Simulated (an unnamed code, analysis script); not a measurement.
## Magnetovolume effects in SrFeTe3

Wanted: energy and moment of SrFeTe3 against volume, with typed moments, small moments and no spin.

Main program and level: unnamed code; LDA with U = 2.25 eV on Fe d (ortho-atomic projectors), PAW set soft_1 (files made for PBE).

### 1. Set-up

The structure is cubic, space group Pm-3m (No. 221). The conventional cell has a = 4.312 Å, b = 4.312 Å, c = 4.312 Å, α = 90.00°, β = 90.00°, γ = 90.00°. Sr has 12 Te at 3.05 Å nearest. Nearest to Fe lie 6 Te at 2.16 Å. Te has 2 Fe at 2.16 Å and 8 Te at 3.05 Å and 4 Sr at 3.05 Å nearest. Invented: SrFeO3 (Pm-3m) with Te for O. Farther neighbours and most contacts between anions are not listed.

The cell was made by swapping elements in a known structure type, so the compound is hypothetical in this form.

### 2. The collinear state

First a free collinear run, to see which state the typed moments lead to.

Input file input.yaml:

```yaml
crystal:
  lattice:
    - [4.311788, 0.0, 0.0]
    - [0.0, 4.311788, 0.0]
    - [0.0, 0.0, 4.311788]
  atoms:
    - { symbol: Sr, position: [0.0, 0.0, 0.0] }
    - { symbol: Fe, position: [0.5, 0.5, 0.5], spin: 4.0 }
    - { symbol: Te, position: [0.0, 0.5, 0.5] }
    - { symbol: Te, position: [0.5, 0.0, 0.5] }
    - { symbol: Te, position: [0.5, 0.5, 0.0] }
magnetization:
  spin_polarized: true
kpoints:
  mp_grid: { grid: [4, 4, 4] }
hamiltonian:
  xc: lda
  hubbard:
    projectors: ortho-atomic
    sites: [{ species: Fe, l: d, u_eff: 2.25 }]
  pseudopotentials: { kind: paw, paw: { folder: soft_1 }, xc_functional: pbe }
scf:
  occupations: { method: fermi_dirac, width: 0.02 }
  max_iter: 120
  convergence: { dr2_threshold: 1.0e-08 }
output:
  write_density: true
  write_potential: true
  elf: true
  volumetric_format: npy
```

Launch:

```sh
$ dft run input.yaml --threads 2 --pin off --max-ram 5120MiB --backend cpu --events-out ev --progress --plain --runs-dir out
```

Numbers of over 12 decimals in the logs are rounded to 6 here.

What it wrote:

```text
Engine: dft, aarch64-unknown-linux-gnu
Pseudopotentials: kind: paw
Pseudopotential: Sr, paw, valence charge 10, recommended cutoff 420 eV (normal), soft_1/Sr.paw
Pseudopotential: Fe, paw, valence charge 16, recommended cutoff 420 eV (normal), soft_1/Fe.paw
Pseudopotential: Te, paw, valence charge 16, recommended cutoff 420 eV (normal), soft_1/Te.paw
Functional definition: SPW92
  exchange = slater_x
  correlation = pw_c
Crystal: 5 atoms, lattice volume = 80.163 Å³
Basis set: ecut = 420 eV, 1551 PW (Γ)
Bands: 47, of which v1, the nominal top of the filled ones, is band 37 counted from 1 (36 counted from 0)
Symmetry: 48 space group operations
Space group: Pm-3m (ITA 221), of the structure as read, at distance tolerance 4.3e-5 Å
Magnetic group: BNS 221.92 (UNI 1594), of the structure as read, at distance tolerance 4.3e-5 Å
k-points: 10 of 64
Non-local potential: Sr, projectors of the file, l = 0: 3, l = 1: 2, l = 2: 2
Non-local potential: Fe, projectors of the file, l = 0: 3, l = 1: 2, l = 2: 3, l = 3: 1
Non-local potential: Te, projectors of the file, l = 0: 2, l = 1: 2, l = 2: 2, l = 3: 1
PAW form: soft (Blöchl's): semilocal exchange-correlation on the pseudo side does not see the compensation charge
PAW frozen core: Sr, regenerated for the run's functional, and the local potential with it (the file was generated under x = pbe(κ = 0.804, μ = 0.219515), c = pbe(β = 0.066725))
PAW frozen core: Fe, regenerated for the run's functional, and the local potential with it (the file was generated under x = pbe(κ = 0.804, μ = 0.219515), c = pbe(β = 0.066725))
PAW frozen core: Te, regenerated for the run's functional, and the local potential with it (the file was generated under x = pbe(κ = 0.804, μ = 0.219515), c = pbe(β = 0.066725))
PAW one-centre angular grid: Sr, 110 points (default); XC on 64 Gauss nodes
PAW one-centre angular grid: Fe, 590 points (default); XC on 64 Gauss nodes
PAW one-centre angular grid: Te, 590 points (default); XC on 64 Gauss nodes
Initial density: superposition of atomic densities (chi_scale 0.1, normalization cell, long waves kept (reshape's long-wave potential 0.00 eV rms))
Starting moments: Σ|m| = 4 μB on 1 of 5 sites
Initial wavefunctions: pseudopotential atomic-orbital guess
Functional: x = slater, c = lda
SCF iter   1: F=—  HF=-28335.709595 eV  |F-HF|=—  |Δ(HF+E_count)|=         —  Δρ=1.40e-1 (↑6.86e-2 ↓1.40e-1)  dr2=8.20e0  dr2_m=7.58e0  M=1.364 μB ∫|m|=1.744 μB  β_m=0.30  ethr=3.10e-3  ⟨swp⟩=10.7  Hψ=4761  notcnv=0
preconditioner: auto → Resta (q_TF=auto, 2.692 Å⁻¹)  ε∞=4.7  [insulator: Δε(μ)=0.051 eV  Ē_g=12.613 eV  σ=0.020 eV  W_gap=0.56  n_scr=26 (ndim 8)  ℏωp=24.2 eV  f_vac=0.000  D(μ)=4.13/eV (n_scr^D=32)  ε∞_Penn≈4.7]
spin=Collinear: Resta preconditioning applied to the charge; magnetization (m = ρ↑ − ρ↓) channel mixes plain (no charge-response kernel on spin).
SCF iter   2: F=—  HF=-28336.172025 eV  |F-HF|=—  |Δ(HF+E_count)|=   4.62e-1  Δρ=8.47e-2 (↑8.47e-2 ↓2.28e-2)  dr2=3.49e0  dr2_m=1.89e0  M=2.262 μB ∫|m|=2.493 μB  β_m=0.30  ethr=3.10e-3  ⟨swp⟩=3.1  Hψ=2092  notcnv=0  defer=51
preconditioner: auto → Kerker (q_TF=auto, 2.692 Å⁻¹)  [metal: Δε(μ)=0.039 eV  Ē_g=12.434 eV  σ=0.020 eV  W_gap=0.45  n_scr=26 (ndim 8)  ℏωp=24.2 eV  f_vac=0.000  D(μ)=5.09/eV (n_scr^D=56)]
spin=Collinear: Kerker preconditioning applied to the charge; magnetization (m = ρ↑ − ρ↓) channel mixes plain (no charge-response kernel on spin).
SCF iter   3: F=—  HF=-28336.270175 eV  |F-HF|=—  |Δ(HF+E_count)|=   9.81e-2  Δρ=8.00e-2 (↑4.80e-2 ↓8.00e-2)  dr2=2.46e0  dr2_m=2.84e0  M=1.393 μB ∫|m|=1.679 μB  β_m=0.30  ethr=3.10e-3  ⟨swp⟩=2.5  Hψ=1486  notcnv=0  defer=52
SCF iter   4: F=—  HF=-28336.577534 eV  |F-HF|=—  |Δ(HF+E_count)|=   3.07e-1  Δρ=5.68e-2 (↑5.68e-2 ↓7.87e-3)  dr2=3.07e0  dr2_m=5.86e-1  M=1.977 μB ∫|m|=2.192 μB  β_m=0.30  ethr=3.10e-3  ⟨swp⟩=3.5  Hψ=1809  notcnv=0  defer=55
SCF iter   5: F=—  HF=-28336.374016 eV  |F-HF|=—  |Δ(HF+E_count)|=   2.04e-1  Δρ=3.86e-2 (↑3.34e-2 ↓3.86e-2)  dr2=3.10e-2  dr2_m=9.50e-1  M=1.475 μB ∫|m|=1.721 μB  β_m=0.30  ethr=3.10e-3  ⟨swp⟩=2.2  Hψ=1243  notcnv=0  defer=57
SCF iter   6: F=—  HF=-28336.522627 eV  |F-HF|=—  |Δ(HF+E_count)|=   1.49e-1  Δρ=3.73e-2 (↑2.92e-2 ↓3.73e-2)  dr2=7.39e-2  dr2_m=8.11e-1  M=1.185 μB ∫|m|=1.476 μB  β_m=0.30  ethr=4.19e-5  ⟨swp⟩=2.9  Hψ=1872  notcnv=0  defer=60
SCF iter   7: F=—  HF=-28336.634202 eV  |F-HF|=—  |Δ(HF+E_count)|=   1.12e-1  Δρ=3.09e-2 (↑2.48e-2 ↓3.09e-2)  dr2=4.52e-2  dr2_m=5.68e-1  M=1.043 μB ∫|m|=1.334 μB  β_m=0.30  ethr=4.19e-5  ⟨swp⟩=2.5  Hψ=1203  notcnv=0  defer=60
SCF iter   8: F=—  HF=-28336.715221 eV  |F-HF|=—  |Δ(HF+E_count)|=   8.10e-2  Δρ=2.79e-2 (↑1.91e-2 ↓2.79e-2)  dr2=8.56e-2  dr2_m=4.04e-1  M=0.922 μB ∫|m|=1.210 μB  β_m=0.30  ethr=4.19e-5  ⟨swp⟩=2.1  Hψ=1210  notcnv=0  defer=55
SCF iter   9: F=—  HF=-28336.760193 eV  |F-HF|=—  |Δ(HF+E_count)|=   4.50e-2  Δρ=2.03e-2 (↑1.71e-2 ↓2.03e-2)  dr2=1.54e-2  dr2_m=2.56e-1  M=0.877 μB ∫|m|=1.147 μB  β_m=0.30  ethr=4.19e-5  ⟨swp⟩=2.5  Hψ=1184  notcnv=0  defer=55
SCF iter  10: F=—  HF=-28336.791171 eV  |F-HF|=—  |Δ(HF+E_count)|=   3.10e-2  Δρ=1.56e-2 (↑1.56e-2 ↓1.54e-2)  dr2=1.11e-4  dr2_m=1.76e-1  M=0.826 μB ∫|m|=1.084 μB  β_m=0.30  ethr=2.08e-5  ⟨swp⟩=2.3  Hψ=1166  notcnv=0  defer=56
[...]
spin-set hold released at iteration 11 (site moments contracting): the magnetisation degrees of freedom join the quasi-Newton model from the next iteration; the mixer history was flushed
[...]
iter 28 did not close the SCF: its close was put off for a magnetic moment that had not settled (scf_convergence_deferred on its scf_iter line)
SCF iter  28: F=-28336.989862 eV  HF=-28336.989862 eV  |F-HF|=9.24e-10  |Δ(HF+E_count)|=   4.45e-9  Δρ=8.97e-7 (↑8.97e-7 ↓2.58e-7)  dr2=9.33e-10  dr2_m=9.44e-11  M=-0.000 μB ∫|m|=0.000 μB  β_m=0.96  ethr=2.48e-12  ⟨swp⟩=1.0  Hψ=2739  notcnv=0
SCF iter  29: F=-28336.989862 eV  HF=-28336.989862 eV  |F-HF|=1.82e-10  |Δ(HF+E_count)|=  1.02e-10  Δρ=4.80e-7 (↑4.80e-7 ↓1.11e-7)  dr2=1.94e-10  dr2_m=5.08e-11  M=0.000 μB ∫|m|=0.000 μB  ethr=1.26e-12  ⟨swp⟩=1.5  Hψ=2389  notcnv=0
SCF 1 converged in 29 iterations: F = -28336.989862 eV  dr2 = 1.94e-10
  greatest PAW one-centre occupation: 1.004 electrons in one spin orbital (limit 2), on the Fe atom at site 1 (counted from 0), in its partial waves of l = 1
Symmetry: 1 space group operations
k-points: 36 of 64 (time reversal used)
Starting moments: Σ|m| = 2 μB on 1 of 5 sites
SCF iter   1: F=—  HF=-28338.370612 eV  |F-HF|=—  |Δ(HF+E_count)|=         —  Δρ=1.08e-1 (↑2.42e-2 ↓1.08e-1)  dr2=1.62e1  dr2_m=1.69e0  M=0.779 μB ∫|m|=0.871 μB  β_m=0.30  ethr=3.10e-3  ⟨swp⟩=8.9  Hψ=16546  notcnv=0
preconditioner: auto → Kerker (q_TF=auto, 2.692 Å⁻¹)  [metal: Δε(μ)=0.043 eV  Ē_g=12.542 eV  σ=0.020 eV  W_gap=0.46  n_scr=26 (ndim 8)  ℏωp=24.2 eV  f_vac=0.000  D(μ)=4.81/eV (n_scr^D=56)]
spin=Collinear: Kerker preconditioning applied to the charge; magnetization (m = ρ↑ − ρ↓) channel mixes plain (no charge-response kernel on spin).
SCF iter   2: F=—  HF=-28337.417002 eV  |F-HF|=—  |Δ(HF+E_count)|=   9.54e-1  Δρ=4.92e-2 (↑4.92e-2 ↓2.47e-2)  dr2=2.76e0  dr2_m=2.09e-1  M=1.160 μB ∫|m|=1.375 μB  β_m=0.29  ethr=3.10e-3  ⟨swp⟩=3.5  Hψ=7671  notcnv=0  defer=185
preconditioner: auto → Resta (q_TF=auto, 2.692 Å⁻¹)  ε∞=4.9  [insulator: Δε(μ)=0.071 eV  Ē_g=12.313 eV  σ=0.020 eV  W_gap=0.66  n_scr=26 (ndim 8)  ℏωp=24.2 eV  f_vac=0.000  D(μ)=5.05/eV (n_scr^D=56)  ε∞_Penn≈4.9]
spin=Collinear: Resta preconditioning applied to the charge; magnetization (m = ρ↑ − ρ↓) channel mixes plain (no charge-response kernel on spin).
SCF iter   3: F=—  HF=-28337.084471 eV  |F-HF|=—  |Δ(HF+E_count)|=   3.33e-1  Δρ=4.92e-2 (↑1.85e-2 ↓4.92e-2)  dr2=2.79e0  dr2_m=6.34e-1  M=0.603 μB ∫|m|=0.878 μB  β_m=0.19  ethr=3.10e-3  ⟨swp⟩=2.5  Hψ=6375  notcnv=0  defer=215
SCF iter   4: F=—  HF=-28336.921917 eV  |F-HF|=—  |Δ(HF+E_count)|=   1.63e-1  Δρ=2.65e-2 (↑2.65e-2 ↓9.51e-3)  dr2=4.01e-1  dr2_m=1.37e-1  M=0.614 μB ∫|m|=0.865 μB  β_m=0.44  ethr=3.10e-3  ⟨swp⟩=2.4  Hψ=4279  notcnv=0  defer=215
SCF iter   5: F=—  HF=-28336.928089 eV  |F-HF|=—  |Δ(HF+E_count)|=   6.17e-3  Δρ=1.52e-2 (↑1.52e-2 ↓4.10e-3)  dr2=1.17e-1  dr2_m=6.66e-2  M=0.375 μB ∫|m|=0.510 μB  β_m=0.72  ethr=5.42e-4  ⟨swp⟩=3.1  Hψ=7597  notcnv=0  defer=224
SCF iter   6: F=—  HF=-28336.991605 eV  |F-HF|=—  |Δ(HF+E_count)|=   6.35e-2  Δρ=5.75e-3 (↑3.38e-3 ↓5.75e-3)  dr2=4.37e-2  dr2_m=4.43e-3  M=0.034 μB ∫|m|=0.077 μB  β_m=0.77  ethr=1.58e-4  ⟨swp⟩=3.0  Hψ=4857  notcnv=0  defer=224
SCF iter   7: F=—  HF=-28336.994150 eV  |F-HF|=—  |Δ(HF+E_count)|=   2.54e-3  Δρ=5.56e-3 (↑2.80e-3 ↓5.56e-3)  dr2=5.44e-2  dr2_m=2.08e-3  M=0.032 μB ∫|m|=0.056 μB  β_m=0.88  ethr=5.90e-5  ⟨swp⟩=2.8  Hψ=4543  notcnv=0  defer=224
an SCF from ferromagnetic starting moments (0.00, 2.00, 0.00, 0.00, 0.00 Bohr magnetons, atom by atom) was given up at its iteration 7, no further under the state that the run had reached than its residuals left open, since its moments had collapsed: that state stands; the SCF set out from the atoms and, under a Hubbard term, can stand on another filling of the shells than the run's state, so that by this SCF it is not known whether that order lies lower
WARN: the starting moments were not kept: the SCF closed with an absolute magnetisation of 4.7e-5 μB, where they sum to 4 μB in size (1 site). That is at most 0.1 of that sum. Measured as dr2_m measures the in/out step, that magnetisation stands 1.3e-9 eV from none, at or under the dr2_threshold of 1.0e-8 eV: it is no larger than a step whose dr2_m would equal this threshold. The system may hold no moment; this SCF s [...]
SCF converged after 29 iterations
Magnetization: 0.0000 μB (37.0000 up, 37.0000 down)
Absolute magnetization: 0.0000 μB (∫|ρ↑−ρ↓|, with the PAW one-centre terms)
Spin contamination: 0.0000 ħ² per cell (⟨S²⟩ above its minimum at these occupations)
Per-site moments (μB) at R_I (Å): [(1.2813992284615422e-6, 1.257669), (2.624755034364924e-5, 0.889306), (1.3471479250277711e-6, 0.889306), (1.3471479247812869e-6, 0.889306), (1.3471479246738628e-6, 0.889306)]
Free energy (F): -28336.989862 eV
Harris-Foulkes:  -28336.989862 eV  (|F-HF|=1.82e-10)
Internal energy: -28336.984457 eV  (E = F + TS)
E sigma→0 (E₀):  -28336.987160 eV
Entropy (-TS):   -0.005405 eV (-1.081 meV/atom)
Fermi energy:    20.486795 eV
--- Per-component energies (eV) ---
  E_band       = -448.917012
  E_kinetic    = 1162.938595
  E_local      = -7225.471935  (includes V_loc(G=0)·N_el)
  E_nonlocal   = 774.174870
  E_hartree    = 3544.037995
  E_xc         = -676.432273
  E_vxc        = -640.262442  (∫ρ·V_xc dr)
  E_hubbard    = 1.720925  (on-site DFT+U / exact-exchange correction)
  E_vhub       = -5.413661  (the Hubbard potential's part of the band-sum identity)
  E_paw        = -17493.090994  (= ΣΔE_a)
  E_vpaw       = -1602.958766  (= ΣTr[D̂ρ^β])
  E_aug_tail   = -0.000702  (compensation charges beyond the density's cutoff)
  E_ewald      = -8427.592536
  E_core_change = 2.731598  (= ΣΔE_core)
  E_smearing   = -0.005405  (= −TS)
  E_closure    = -0.000000  (closes the sum)
  Σ components = -28336.989862   (vs F -28336.989862, Δ=0.00e0)
--- Band table (eV; the first three rows and the last of 20) ---
  k-point 0 ↑: bands = [... 33 lower, 18.5990, 18.5990, 19.2720, 19.2720, 21.3984, 22.0831, 22.0831, 22.0831, ... 6 higher]
  k-point 1 ↑: bands = [... 33 lower, 18.7836, 19.3208, 19.3208, 20.0980, 20.9301, 21.4503, 21.4503, 22.5991, ... 6 higher]
  k-point 2 ↑: bands = [... 33 lower, 17.4497, 20.1492, 20.1492, 20.2370, 20.4636, 20.4636, 21.3898, 22.4156, ... 6 higher]
  k-point 9 ↓: bands = [... 33 lower, 19.2816, 19.2816, 21.5159, 22.9559, 22.9559, 22.9559, 24.8188, 24.8188, ... 6 higher]
Occupation matrices written to <dir>
```

The job ended after 19 s (2 threads of Arm Neoverse V1, shared host; peak memory 0.56 GiB; 36 s of CPU time).

The spin moment in the atom's sphere vanishes on all atoms.

Tables count atoms from 1; parts of the log count from 0.

The run ends non-magnetic, with a net moment of 0 μB a cell. The run left the order that was typed.

Valence density in the ac plane at fractional y = 0.500, with atoms of Fe and Te within 0.2 Å of it. It is the smooth field of the valence electrons, not physical close to the nuclei.

Ten steps, logarithmic in the rise over the least value, from '0' (0 e/Å³) to '9' (28 e/Å³), each cell a mean:
```
00012578742100
00012456531100
11111233221111
22111222211112
54211345421234
76422578742257
87523699852368
87422689742357
65322466532245
32111223211122
11111222211111
00011345421100
00012577642100
00013688752100
```
Columns run along a (4.3 Å), rows up along c (4.3 Å). Atoms in or near the plane, at fractional coordinates: Fe at (0.50, 0.50), Te at (0.00, 0.50), Te at (0.50, 0.00).

ELF in the ac plane at fractional y = 0.500, with atoms of Fe and Te within 0.2 Å of it. It is the smooth field of the valence electrons, not physical close to the nuclei.

Values, 14 rows by 14 columns, each cell a mean:
```
0.17 0.21 0.39 0.54 0.47 0.23 0.07 0.04 0.11 0.33 0.51 0.51 0.30 0.19
0.32 0.29 0.32 0.45 0.48 0.36 0.23 0.19 0.27 0.42 0.48 0.41 0.29 0.30
0.55 0.48 0.37 0.36 0.43 0.46 0.44 0.43 0.45 0.46 0.41 0.35 0.41 0.51
0.51 0.51 0.46 0.38 0.33 0.32 0.31 0.30 0.32 0.33 0.34 0.41 0.48 0.51
0.30 0.36 0.45 0.43 0.27 0.24 0.26 0.26 0.26 0.23 0.33 0.46 0.42 0.33
0.07 0.14 0.36 0.43 0.25 0.33 0.54 0.63 0.47 0.26 0.32 0.45 0.27 0.11
0.04 0.07 0.30 0.41 0.24 0.37 0.75 0.88 0.63 0.26 0.30 0.43 0.19 0.04
0.04 0.10 0.34 0.42 0.25 0.35 0.63 0.75 0.54 0.26 0.31 0.44 0.23 0.07
0.19 0.27 0.42 0.43 0.26 0.27 0.35 0.37 0.33 0.24 0.32 0.46 0.36 0.23
0.46 0.47 0.47 0.40 0.30 0.26 0.25 0.24 0.25 0.27 0.33 0.43 0.48 0.47
0.56 0.51 0.41 0.36 0.40 0.43 0.42 0.41 0.43 0.43 0.38 0.36 0.45 0.54
0.43 0.36 0.32 0.41 0.47 0.42 0.34 0.30 0.36 0.45 0.46 0.37 0.32 0.39
0.20 0.23 0.36 0.51 0.47 0.27 0.10 0.07 0.14 0.36 0.51 0.48 0.29 0.21
0.14 0.20 0.43 0.56 0.46 0.19 0.04 0.04 0.07 0.30 0.51 0.55 0.32 0.17
```
Columns run along a (4.3 Å), rows up along c (4.3 Å). Atoms in or near the plane, at fractional coordinates: Fe at (0.50, 0.50), Te at (0.00, 0.50), Te at (0.50, 0.00).

### 3. Mesh refined

Levels at the Fermi energy are partly filled, so moments and energy differences can hang on the k-mesh, and the state is solved again on a denser one.

input.yaml: that of step 2 with these lines changed.

```diff
@@ -14,3 +14,3 @@
 kpoints:
-  mp_grid: { grid: [4, 4, 4] }
+  mp_grid: { grid: [9, 9, 9] }
 hamiltonian:
@@ -25,6 +25,3 @@
   convergence: { dr2_threshold: 1.0e-08 }
-output:
-  write_density: true
-  write_potential: true
-  elf: true
-  volumetric_format: npy
+basis:
+  ecutwfc: 420.0
```

What it wrote:

```text
[...]
Crystal: 5 atoms, lattice volume = 80.163 Å³
Basis set: ecut = 420 eV, 1551 PW (Γ)
Bands: 47, of which v1, the nominal top of the filled ones, is band 37 counted from 1 (36 counted from 0)
Symmetry: 48 space group operations
[...]
k-points: 35 of 729
[...]
Starting moments: Σ|m| = 4 μB on 1 of 5 sites
[...]
Per-site moments (μB) at R_I (Å): [(-2.631245617290713e-7, 1.257669), (3.865989804702081e-6, 0.889306), (-3.5063548714621314e-7, 0.889306), (-3.506354871370371e-7, 0.889306), (-3.506354871777041e-7, 0.889306)]
Free energy (F): -28337.147314 eV
[...]
Internal energy: -28337.144761 eV  (E = F + TS)
E sigma→0 (E₀):  -28337.146038 eV
Entropy (-TS):   -0.002553 eV (-0.511 meV/atom)
Fermi energy:    20.347074 eV
[...]
Occupation matrices written to <dir>
[key lines of the parts left out:]
SCF converged after 24 iterations
Magnetization: 0.0000 μB (37.0000 up, 37.0000 down)
```

It took 2.3 min on 2 threads; peak memory 2.2 GiB; 4.5 min of CPU time.

The spin moment in the atom's sphere vanishes on all atoms.

The run ends non-magnetic, with a net moment of 0 μB a cell, against 0 μB on the first mesh.

The cell's volume is scaled by the factor named; fractional positions stay, and energies count from the lowest run.

### 4. Factor 0.7, typed moments

Three starts at each size show whether high-spin, low-spin and non-magnetic states coexist. One mesh, built for the smallest cell, and one cutoff serve all sizes, so that energies can be subtracted.

input.yaml: that of step 3 with these lines changed.

```diff
@@ -2,5 +2,5 @@
   lattice:
-    - [4.311788, 0.0, 0.0]
-    - [0.0, 4.311788, 0.0]
-    - [0.0, 0.0, 4.311788]
+    - [3.82845382, 0.0, 0.0]
+    - [0.0, 3.82845382, 0.0]
+    - [0.0, 0.0, 3.82845382]
   atoms:
@@ -14,3 +14,3 @@
 kpoints:
-  mp_grid: { grid: [9, 9, 9] }
+  mp_grid: { grid: [10, 10, 10] }
 hamiltonian:
@@ -27 +27,3 @@
   ecutwfc: 420.0
+output:
+  stress: true
```

Launch:

```sh
$ dft run input.yaml --threads 1 --pin off --max-ram 2560MiB --backend cpu --events-out ev --progress --plain --runs-dir out
```

What it wrote:

```text
Warning: output.stress: scf.convergence.dr2_threshold = 1e-8 eV is looser than the 5e-10 eV advised for a printed stress (1e-10 eV for each atom of the cell: 5). What an SCF threshold leaves in a stress goes as its square root, and in the free energy as the threshold itself, and one threshold admits the most on a small cell: [figures from the program's tests cut] Set scf.convergence.dr2_threshold to 5e-10 eV or tighter. The threshold is an SCF's pass mark: one that does not reach it within its budget of iterations ends unconverged, or closes short of it on a stop that the run arms, and scf.convergence.dr2_threshold's page says what that costs each kind of run
[...]
Crystal: 5 atoms, lattice volume = 56.114 Å³
Basis set: ecut = 420 eV, 1045 PW (Γ)
Bands: 47, of which v1, the nominal top of the filled ones, is band 37 counted from 1 (36 counted from 0)
Symmetry: 48 space group operations
[...]
k-points: 56 of 1000
[...]
Starting moments: Σ|m| = 4 μB on 1 of 5 sites
[...]
SCF iter   1: F=—  HF=-28308.477779 eV  |F-HF|=—  |Δ(HF+E_count)|=         —  Δρ=2.43e-1 (↑8.47e-2 ↓2.43e-1)  dr2=1.72e1  dr2_m=1.32e1  M=0.649 μB ∫|m|=0.943 μB  β_m=0.30  ethr=3.10e-3  ⟨swp⟩=10.6  Hψ=27598  notcnv=0
[...]
SCF iter  17: F=-28310.225601 eV  HF=-28310.225601 eV  |F-HF|=1.09e-11  |Δ(HF+E_count)|=  4.04e-10  Δρ=7.98e-8 (↑6.57e-8 ↓7.98e-8)  dr2=1.04e-11  dr2_m=1.52e-12  M=0.000 μB ∫|m|=0.000 μB  ethr=2.13e-12  ⟨swp⟩=1.7  Hψ=15573  notcnv=0
SCF 1 converged in 17 iterations: F = -28310.225601 eV  dr2 = 1.04e-11
[...]
Symmetry: 1 space group operations
k-points: 504 of 1000 (time reversal used)
Starting moments: Σ|m| = 1 μB on 1 of 5 sites
SCF iter   1: F=—  HF=-28312.603491 eV  |F-HF|=—  |Δ(HF+E_count)|=         —  Δρ=1.32e-1 (↑6.03e-2 ↓1.32e-1)  dr2=2.09e1  dr2_m=7.62e-1  M=0.173 μB ∫|m|=0.218 μB  β_m=0.30  ethr=3.10e-3  ⟨swp⟩=9.3  Hψ=242937  notcnv=0  defer=10
[...]
SCF iter   5: F=—  HF=-28310.229436 eV  |F-HF|=—  |Δ(HF+E_count)|=   5.21e-2  Δρ=7.60e-3 (↑7.60e-3 ↓4.88e-3)  dr2=5.56e-2  dr2_m=1.02e-3  M=0.004 μB ∫|m|=0.015 μB  β_m=0.69  ethr=2.81e-5  ⟨swp⟩=3.0  Hψ=103316  notcnv=0  defer=3656
[...]
SCF converged after 17 iterations
an eigenvalue changed by more than its tolerance at an iteration that met the thresholds in force, so the SCF went on 1 time: the last check found none over its tolerance
Magnetization: 0.0000 μB (37.0000 up, 37.0000 down)
Absolute magnetization: 0.0000 μB (∫|ρ↑−ρ↓|, with the PAW one-centre terms)
[...]
Per-site moments (μB) at R_I (Å): [(6.4849906976559176e-9, 1.116689), (-2.3056351724302582e-7, 0.789618600375), (1.7487255256637237e-8, 0.789618600375), (1.748725553245659e-8, 0.789618600375), (1.7487255219663782e-8, 0.789618600375)]
Free energy (F): -28310.225601 eV
[...]
Internal energy: -28310.224337 eV  (E = F + TS)
E sigma→0 (E₀):  -28310.224969 eV
Entropy (-TS):   -0.001264 eV (-0.253 meV/atom)
Fermi energy:    30.630460 eV
[...]
--- Stress (GPa, compression-positive) ---
      329.437089      -0.000000       0.000000
        0.000000     329.437089      -0.000000
        0.000000      -0.000000     329.437089
  P = ⅓ Tr σ = 329.4371 GPa (3294.371 kbar)
Occupation matrices written to <dir>
```

It took 4.1 min on 1 thread; peak memory 2.2 GiB.

It ends non-magnetic, with 0 μB on the largest site.

(Continued in part 2 of 2.)

[Logs and program files are shortened in this print: banners, set-up blocks, solver, clock and traceback lines can be left out without a mark of their own.]

[Logs are printed without paths, hosts, clocks, repeated set-up lines and the standing remarks that a program may print on its own settings, such as how far it seeks lower states.]

[Hosts, paths, dates, database ids (printed as entryN), source tags and the programs' standing remarks are cut or masked in the printed files.]

[Where the input sets lower_state_search to off, the program did not look for lower states, so one may exist.]
